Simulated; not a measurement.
## Bands by layer and vacuum level of monolayer T-MnBr2

How far below the vacuum do the levels of monolayer T-MnBr2 lie, and where along the normal do they sit?

Program: an electronic-structure code. Level of theory: DFT, LDA, plane-wave PAW, default files, scalar-relativistic. Results are calculated unless marked as measured.

The database entry behind the starting cell has ideal inner coordinates that were not refined, so it need not match the best structure at ambient conditions.

## Step 1: Set-up

Symmetry: P-3m1, No. 164, trigonal system. Conventional cell: a = 3.820 Å, b = 3.820 Å, c = 6.190 Å, α = 90.00°, β = 90.00°, γ = 120.00°. Nearest to Br lie 3 Mn at 2.69 Å. Mn has 6 Br at 2.69 Å nearest. Farther neighbours and most contacts between anions are not listed.

## Step 2: The crystal that the slab is cut from

The crystal itself, as given and without relaxation, is the reference for what the surface changes.

The input, input.yaml:

```yaml
crystal:
  lattice:
    - [3.82, 0.0, 0.0]
    - [-1.91, 3.3082170425, 0.0]
    - [0.0, 0.0, 6.19]
  atoms:
    - { symbol: Br, position: [0.6666666667, 0.3333333333, 0.75] }
    - { symbol: Br, position: [0.3333333333, 0.6666666667, 0.25] }
    - { symbol: Mn, position: [0.0, 0.0, 0.0], spin: 4.0 }
magnetization:
  spin_polarized: true
kpoints:
  mp_grid: { grid: [12, 12, 6] }
scf:
  occupations: { method: fermi_dirac, width: 0.02 }
  n_extra_bands: 12
hamiltonian:
  xc: lda
  pseudopotentials: { kind: paw }
output:
  forces: true
  stress: true
  efg: { contact_densities: true }
  dos:
    projected: true
    de: 0.05
    e_range: [-30, 12]
    nscf_kmesh: { grid: [12, 12, 6] }
```

Launch:

```sh
> dft run input.yaml --threads 2 --pin off --max-ram 4096MiB --backend cpu --events-out ev --progress --plain --runs-dir out
```

Numbers of over 12 decimals in the logs are rounded to 6 here.

The program printed:

```text
scf.n_extra_bands = 12 over 15 filled bands (N_el = 29.0): the run solves 27 bands
Engine: dft, aarch64-unknown-linux-gnu
Pseudopotentials: kind: paw
Pseudopotential: Br, paw, valence charge 7, recommended cutoff 420 eV (normal), Br.paw
Pseudopotential: Mn, paw, valence charge 15, recommended cutoff 420 eV (normal), Mn.paw
Functional definition: SPW92
  exchange = slater_x
  correlation = pw_c
Crystal: 3 atoms, lattice volume = 78.225 Å³
Basis set: ecut = 420 eV, 1521 PW (Γ)
Bands: 27, of which v1, the nominal top of the filled ones, is band 15 counted from 1 (14 counted from 0)
Symmetry: 12 space group operations
Space group: P-3m1 (ITA 164), of the structure as read, at distance tolerance 4.3e-5 Å
Magnetic group: BNS 164.85 (UNI 1315), of the structure as read, at distance tolerance 4.3e-5 Å
k-points: 100 of 864
Non-local potential: Br, projectors of the file, l = 0: 2, l = 1: 2, l = 2: 2
Non-local potential: Mn, projectors of the file, l = 0: 3, l = 1: 2, l = 2: 3, l = 3: 1
PAW form: soft (Blöchl's): semilocal exchange-correlation on the pseudo side does not see the compensation charge
PAW frozen core: Br, regenerated for the run's functional, and the local potential with it (the file was generated under x = pbe(κ = 0.804, μ = 0.219515), c = pbe(β = 0.066725))
PAW frozen core: Mn, regenerated for the run's functional, and the local potential with it (the file was generated under x = pbe(κ = 0.804, μ = 0.219515), c = pbe(β = 0.066725))
PAW one-centre angular grid: Br, 110 points (default); XC on 64 Gauss nodes
PAW one-centre angular grid: Mn, 590 points (default); XC on 64 Gauss nodes
Initial density: superposition of atomic densities (chi_scale 0.1, normalization cell, long waves kept (reshape's long-wave potential 0.18 eV rms))
Starting moments: Σ|m| = 4 μB on 1 of 3 sites
Initial wavefunctions: pseudopotential atomic-orbital guess
Functional: x = slater, c = lda
SCF iter   1: F=—  HF=-9232.222282 eV  |F-HF|=—  |Δ(HF+E_count)|=         —  Δρ=9.34e-2 (↑7.42e-2 ↓9.34e-2)  dr2=3.44e1  dr2_m=1.11e-1  M=3.466 μB ∫|m|=3.471 μB  β_m=0.30  ethr=3.10e-3  ⟨swp⟩=5.9  Hψ=25702  notcnv=0  defer=71
Mixer restart at iter 1: flushing history
preconditioner: auto → Kerker (q_TF=auto, 2.312 Å⁻¹)  [metal: Δε(μ)=0.002 eV  Ē_g=12.318 eV  σ=0.020 eV  W_gap=0.02  n_scr=22 (ndim 8)  ℏωp=19.2 eV  f_vac=0.023  D(μ)=7.53/eV (n_scr^D=98)]
spin=Collinear: Kerker preconditioning applied to the charge; magnetization (m = ρ↑ − ρ↓) channel mixes plain (no charge-response kernel on spin).
SCF iter   2: F=—  HF=-9231.533838 eV  |F-HF|=—  |Δ(HF+E_count)|=   6.88e-1  Δρ=4.55e-2 (↑4.55e-2 ↓2.53e-2)  dr2=4.33e0  dr2_m=6.86e-1  M=4.999 μB ∫|m|=5.001 μB  β_m=0.33  ethr=3.10e-3  ⟨swp⟩=3.1  Hψ=12736  notcnv=0  defer=986
preconditioner: auto → Resta (q_TF=auto, 2.312 Å⁻¹)  ε∞=3.3  [insulator: Δε(μ)=0.135 eV  Ē_g=12.635 eV  σ=0.020 eV  W_gap=0.92  n_scr=22 (ndim 8)  ℏωp=19.2 eV  f_vac=0.015  D(μ)=0.04/eV (n_scr^D=0)  ε∞_Penn≈3.3]
spin=Collinear: Resta preconditioning applied to the charge; magnetization (m = ρ↑ − ρ↓) channel mixes plain (no charge-response kernel on spin).
SCF iter   3: F=—  HF=-9230.793940 eV  |F-HF|=—  |Δ(HF+E_count)|=   7.40e-1  Δρ=2.41e-2 (↑2.41e-2 ↓2.04e-2)  dr2=9.41e-1  dr2_m=2.94e-1  M=5.000 μB ∫|m|=5.002 μB  β_m=0.53  ethr=3.10e-3  ⟨swp⟩=2.3  Hψ=8311  notcnv=0  defer=1268
SCF iter   4: F=—  HF=-9230.460840 eV  |F-HF|=—  |Δ(HF+E_count)|=   3.33e-1  Δρ=1.11e-2 (↑3.77e-3 ↓1.11e-2)  dr2=7.23e-2  dr2_m=2.98e-2  M=5.000 μB ∫|m|=5.001 μB  β_m=0.70  ethr=3.10e-3  ⟨swp⟩=2.4  Hψ=8178  notcnv=0  defer=1234
SCF iter   5: F=—  HF=-9230.495629 eV  |F-HF|=—  |Δ(HF+E_count)|=         —  Δρ=5.64e-3 (↑1.06e-3 ↓5.64e-3)  dr2=3.35e-2  dr2_m=4.79e-3  M=5.000 μB ∫|m|=5.001 μB  β_m=0.70  ethr=2.49e-4  ⟨swp⟩=2.1  Hψ=7878  notcnv=0  defer=1255
Mixer restart at iter 5: flushing history
SCF iter   6: F=—  HF=-9230.497738 eV  |F-HF|=—  |Δ(HF+E_count)|=   2.11e-3  Δρ=4.19e-3 (↑4.19e-3 ↓7.67e-4)  dr2=6.28e-3  dr2_m=3.72e-3  M=5.000 μB ∫|m|=5.001 μB  β_m=0.66  ethr=1.15e-4  ⟨swp⟩=2.4  Hψ=9587  notcnv=0  defer=1255
SCF iter   7: F=—  HF=-9230.493130 eV  |F-HF|=—  |Δ(HF+E_count)|=   4.61e-3  Δρ=1.11e-3 (↑2.25e-4 ↓1.11e-3)  dr2=1.36e-3  dr2_m=1.76e-4  M=5.000 μB ∫|m|=5.001 μB  β_m=0.68  ethr=2.17e-5  ⟨swp⟩=2.1  Hψ=10294  notcnv=0  defer=1254
SCF iter   8: F=—  HF=-9230.492854 eV  |F-HF|=—  |Δ(HF+E_count)|=   2.75e-4  Δρ=2.40e-4 (↑1.13e-4 ↓2.40e-4)  dr2=3.81e-5  dr2_m=1.83e-5  M=5.000 μB ∫|m|=5.001 μB  β_m=0.84  ethr=4.70e-6  ⟨swp⟩=2.0  Hψ=7435  notcnv=0  defer=1254
SCF iter   9: F=—  HF=-9230.492858 eV  |F-HF|=—  |Δ(HF+E_count)|=   3.42e-6  Δρ=5.50e-5 (↑2.64e-5 ↓5.50e-5)  dr2=2.45e-6  dr2_m=9.28e-7  M=5.000 μB ∫|m|=5.001 μB  β_m=0.92  ethr=1.32e-7  ⟨swp⟩=1.6  Hψ=6353  notcnv=0  defer=1254
SCF iter  10: F=—  HF=-9230.492858 eV  |F-HF|=—  |Δ(HF+E_count)|=   5.52e-7  Δρ=1.10e-5 (↑3.80e-6 ↓1.10e-5)  dr2=1.95e-7  dr2_m=1.59e-8  M=5.000 μB ∫|m|=5.001 μB  β_m=0.96  ethr=8.43e-9  ⟨swp⟩=2.4  Hψ=7134  notcnv=0  defer=1254
SCF iter  11: F=—  HF=-9230.492858 eV  |F-HF|=—  |Δ(HF+E_count)|=   2.97e-8  Δρ=1.12e-6 (↑1.12e-6 ↓7.62e-7)  dr2=4.57e-9  dr2_m=5.35e-11  M=5.000 μB ∫|m|=5.001 μB  β_m=0.97  ethr=6.71e-10  ⟨swp⟩=1.7  Hψ=6448  notcnv=0  defer=1254
SCF iter  12: F=-9230.492858 eV  HF=-9230.492858 eV  |F-HF|=3.27e-11  |Δ(HF+E_count)|=   1.61e-9  Δρ=2.17e-7 (↑1.63e-7 ↓2.17e-7)  dr2=1.25e-10  dr2_m=1.58e-12  M=5.000 μB ∫|m|=5.001 μB  ethr=1.58e-11  ⟨swp⟩=9.4  Hψ=31001  notcnv=0
SCF 1 converged in 12 iterations: F = -9230.492858 eV  dr2 = 1.25e-10
  greatest PAW one-centre occupation: 1.004 electrons in one spin orbital (limit 2), on the Mn atom at site 2 (counted from 0), in its partial waves of l = 1
NSCF: frozen V_eff on 100 k-points
SCF converged after 12 iterations
Magnetization: 5.0000 μB (17.0000 up, 12.0000 down)
Absolute magnetization: 5.0001 μB (∫|ρ↑−ρ↓|, with the PAW one-centre terms)
Spin contamination: 0.0060 ħ² per cell (⟨S²⟩ above its minimum at these occupations)
Per-site moments (μB) at R_I (Å): [(0.121653, 1.111371), (0.121653, 1.111371), (4.383184, 1.111371)]
Free energy (F): -9230.492858 eV
Harris-Foulkes:  -9230.492858 eV  (|F-HF|=3.27e-11)
Internal energy: -9230.492858 eV  (E = F + TS)
E sigma→0 (E₀):  -9230.492858 eV
Fermi energy:    5.548752 eV
--- Per-component energies (eV) ---
  E_band       = -398.981600
  E_kinetic    = 565.364032
  E_local      = -3583.112421  (includes V_loc(G=0)·N_el)
  E_nonlocal   = 401.246898
  E_hartree    = 1450.631941
  E_xc         = -630.945184
  E_vxc        = -349.346177  (∫ρ·V_xc dr)
  E_paw        = -5571.466629  (= ΣΔE_a)
  E_vpaw       = -334.397206  (= ΣTr[D̂ρ^β])
  E_aug_tail   = -0.000011  (compensation charges beyond the density's cutoff)
  E_ewald      = -1863.008460
  E_core_change = 0.796976  (= ΣΔE_core)
  E_smearing   = -0.000000  (= −TS)
  E_closure    = 0.000000  (closes the sum)
  Σ components = -9230.492858   (vs F -9230.492858, Δ=0.00e0)
--- Forces (eV/Å), atoms counted from 1 ---
  atom   1  Br     0.00000000     0.00000000     0.54615570
  atom   2  Br    -0.00000000    -0.00000000    -0.54615570
  atom   3  Mn    -0.00000000    -0.00000000     0.00000000
  max |Σ_I F_I| component: 1.05e-30 eV/Å
--- Stress (GPa, compression-positive) ---
       -3.449496       0.000000       0.000000
        0.000000      -3.449496       0.000000
        0.000000       0.000000      -3.691675
  P = ⅓ Tr σ = -3.5302 GPa (-35.302 kbar)
--- PAW observables at the nuclei: V_zz in 10²¹ V/m², potentials from the cell's mean, atoms counted from 1 ---
  atom   1  Br V_zz =    -1.758227   η = 0.0000   by run symmetry: allowed
            electrostatic potential = -4907.299108 V   contact ρ = 291867.971907 e/Å³   contact ρ_s (e/Å³): all electrons +2.085046, valence +1.958161
  atom   2  Br V_zz =    -1.758227   η = 0.0000   by run symmetry: allowed
            electrostatic potential = -4907.299108 V   contact ρ = 291867.971907 e/Å³   contact ρ_s (e/Å³): all electrons +2.085046, valence +1.958161
  atom   3  Mn V_zz =    -0.048013   η = 0.0000   by run symmetry: allowed
            electrostatic potential = -3025.487445 V   contact ρ = 87265.127635 e/Å³   contact ρ_s (e/Å³): all electrons -2.835981, valence +6.668570
--- Band table (eV; the first three rows and the last of 200) ---
  k-point 0 ↑: bands = [... 11 lower, 3.0022, 3.5051, 3.5051, 3.6399, 4.8818, 4.8818, 7.5197, 9.4157, ... 8 higher]
  k-point 1 ↑: bands = [... 11 lower, 2.9265, 3.3655, 3.4709, 3.4709, 4.9176, 4.9176, 7.8889, 9.4495, ... 8 higher]
  k-point 2 ↑: bands = [... 11 lower, 2.7451, 3.1534, 3.4060, 3.4060, 4.9854, 4.9854, 8.6241, 9.4827, ... 8 higher]
  k-point 99 ↓: bands = [... 11 lower, 2.7891, 6.7407, 6.8383, 6.8383, 7.7166, 7.7166, 11.0593, 11.4585, ... 8 higher]
```

It took 24 s on 2 threads of Arm Neoverse V2, shared host; peak memory 0.6 GiB.

Numbers from this step:

| Quantity | Value |
| --- | --- |
| free energy | -9230.4929 eV |
| Fermi energy | 5.549 eV |
| magnetization | 5.000 μB |
| absolute magnetization | 5.000 μB |
| site moments | 0.1217, 0.1217, 4.383 μB |
| symmetry operations | 12 |
| pressure | -3.530 GPa |
| gap on the k-mesh | 1.089 eV |
| zero of energy | valence-band maximum |
| share of occupied states in no projected shell | 0.0078 of the occupied states in the window |

Maxima picked by a test of local sharpness, so broad peaks and shoulders can be missing; peaks within 0.45 eV of a curve's cut are left out. Valence peaks, by row:

| photon energy (eV) | binding energy (eV) | height (% of the maximum within 13 eV) | main shell | its share (%) |
| --- | --- | --- | --- | --- |
| 40.8 | 3.519 | 52.83 | Mn 3d | 78.17 |
| 40.8 | 2.019 | 100 | Mn 3d | 88.71 |
| 40.8 | 0.319 | 49.83 | Mn 3d | 86.62 |
| 1487 | 14.62 | 61.76 | Br 4s | 98.05 |
| 1487 | 3.519 | 77.46 | Br 4p | 85.26 |
| 1487 | 2.419 | 100 | Br 4p | 85.87 |
| 1487 | 0.319 | 49.24 | Br 4p | 78.01 |
| 2984 | 14.62 | 92.7 | Br 4s | 98.57 |
| 2984 | 3.519 | 77.68 | Br 4p | 91.8 |
| 2984 | 2.469 | 100 | Br 4p | 93.5 |
| 2984 | 0.319 | 46.59 | Br 4p | 89.03 |
| 5415 | 14.62 | 138.5 | Br 4s | 98.86 |
| 5415 | 2.519 | 100 | Br 4p | 95.48 |
| 5415 | 0.319 | 45.73 | Br 4p | 92.47 |

Recipe: projected DOS times atomic cross section and asymmetry factor (unpolarised light, 54.7° from the beam), occupied states only, Fermi edge at 300 K, a Lorentzian width of 0.2 eV growing by 0.08 eV per eV of binding energy, and a resolution of 0.3 eV. Curves are cut 10 eV under the photon energy, above any shell that the free atom's threshold puts out of reach, or at the lower edge of the window: 16.9 eV at 40.8 eV, 16.9 eV at 1486.7 eV, 16.9 eV at 2984.3 eV and 16.9 eV at 5414.7 eV. Matrix elements of the solid and inelastic losses aren't modelled, nor non-dipole terms, which matter above 3 keV.

How the area divides among the shells (%):

```
shell  40.8 eV  1486.7 eV  2984.3 eV  5414.7 eV
Br 4s      2.0       29.8       39.3       49.4
Br 4p     19.5       59.5       56.1       47.9
Mn 3d     78.2        9.6        3.3        1.2
```

Cross sections used, in Mb an electron:

```
shell  40.8 eV  1486.7 eV  2984.3 eV  5414.7 eV
Br 4s    0.062     0.0013     3.3e-4     9.5e-5
Br 4p     0.20     8.7e-4     1.6e-4     3.2e-5
Mn 3d      1.7     2.8e-4     1.9e-5     1.6e-6
```

This run is spin-polarised, with a net moment of 5.00 μB a cell.

(Continued in part 2 of 4.)

[Logs are printed without paths, hosts, clocks, repeated set-up lines and the standing remarks that a program may print on its own settings, such as how far it seeks lower states.]

[Hosts, paths, dates, database ids (printed as entryN), source tags and the programs' standing remarks are cut or masked in the printed files.]

[Maps of the electrostatic potential energy from the program leave out the sawtooth potential of an applied field or a dipole correction, so their vacuum need not be flat; work functions include it.]
